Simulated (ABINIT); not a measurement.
GaN (P6_3mc), treated twice.

The database entry behind the starting cell has ideal inner coordinates that were not refined, so it need not match the best structure at ambient conditions.

It takes space group P6_3mc (No. 186, hexagonal). The conventional cell has a = 3.190 Å, b = 3.190 Å, c = 5.189 Å, α = 90.00°, β = 90.00°, γ = 120.00°. Nearest to Ga lie 4 N at 1.95 Å. Nearest to N lie 4 Ga at 1.95 Å. Farther neighbours and most contacts between anions are not listed.

```xyz
4
Lattice="3.1900 0.0000 0.0000 -1.5950 2.7626 0.0000 0.0000 0.0000 5.1890" Properties=species:S:1:pos:R:3 pbc="T T T"
Ga    1.5950    0.9209    0.0000
Ga    0.0000    1.8417    2.5945
N     1.5950    0.9209    1.9459
N     0.0000    1.8417    4.5404
```

The cell and positions come from the Crystallography Open Database and are kept as given unless a step says otherwise.

The first (ABINIT, G0W0 on PBE, norm-conserving files, 3×3×2 mesh, 81 bands, screening to 130.6 eV, Godby-Needs plasmon pole) moved the gap on the mesh from 1.92 eV to 2.60 eV.

Q: What gap does the second give (ABINIT, evGW on PBE, norm-conserving files, 3×3×2 mesh, 81 bands, screening to 130.6 eV, Godby-Needs plasmon pole, carried to self-consistency)?

2.95 eV, that is +0.35 eV from the first. Updating W too weakens the screening and widens the gap further.

The 3×3×2 mesh is coarse for this cell, which bears on the long-range parts of exchange and screening.

In the updated screening the q = 0 part is built from Kohn-Sham bands under a rigid shift, the other q from the quasiparticle levels.

Wall times in the study that this comes from, which may hold more runs than are used here (ABINIT, PBE, GaN, 4 atoms, cutoff 45 Ha), all on 4 MPI ranks of Arm Neoverse V2, shared host:

| run | k-mesh | bands | screening cutoff | frequencies | runs | wall time |
| --- | --- | --- | --- | --- | --- | --- |
| SCF | 6×6×4 | – | – | – | 1 | 36 s |
| states at fixed density | 3×3×2 | 89 | – | – | 1 | 18 s |
| screening | 3×3×2 | 81 | 4.8 Ha | plasmon pole | 1 | 14 s |
| G0W0 self-energy | 3×3×2 | 81 | 4.8 Ha | plasmon pole | 1 | 3.2 s |
| screening, one cycle | 3×3×2 | 81 | 4.8 Ha | plasmon pole | 6 | 7.8 to 9.2 s each |
| evGW self-energy, one cycle | 3×3×2 | 81 | 4.8 Ha | plasmon pole | 3 | 24 s each |

Each time is that of one step. Some steps read the files of earlier runs, which need not all be listed here.

[Paths, hosts, dates, memory and timing lines, banners, echoed tables and standing remarks are left out of the program output.]

[Logs are printed without paths, hosts, clocks, repeated set-up lines and the standing remarks that a program may print on its own settings, such as how far it seeks lower states.]

[Runs of the session that timed out or met a known fault of the program may be left out.]

[Hosts, paths, dates, database ids (printed as entryN), source tags and the programs' standing remarks are cut or masked in the printed files.]

[G0W0 gaps are taken among the corrected bands and points alone; a level outside them can change the order at an edge.]

[Where the unnamed code stands beside ABINIT at settings called matched, ABINIT's density can come from a denser mesh and the files from another edition; pairs whose starting gaps differed by over 0.03 eV were left out, so agreement reads better than it is.]
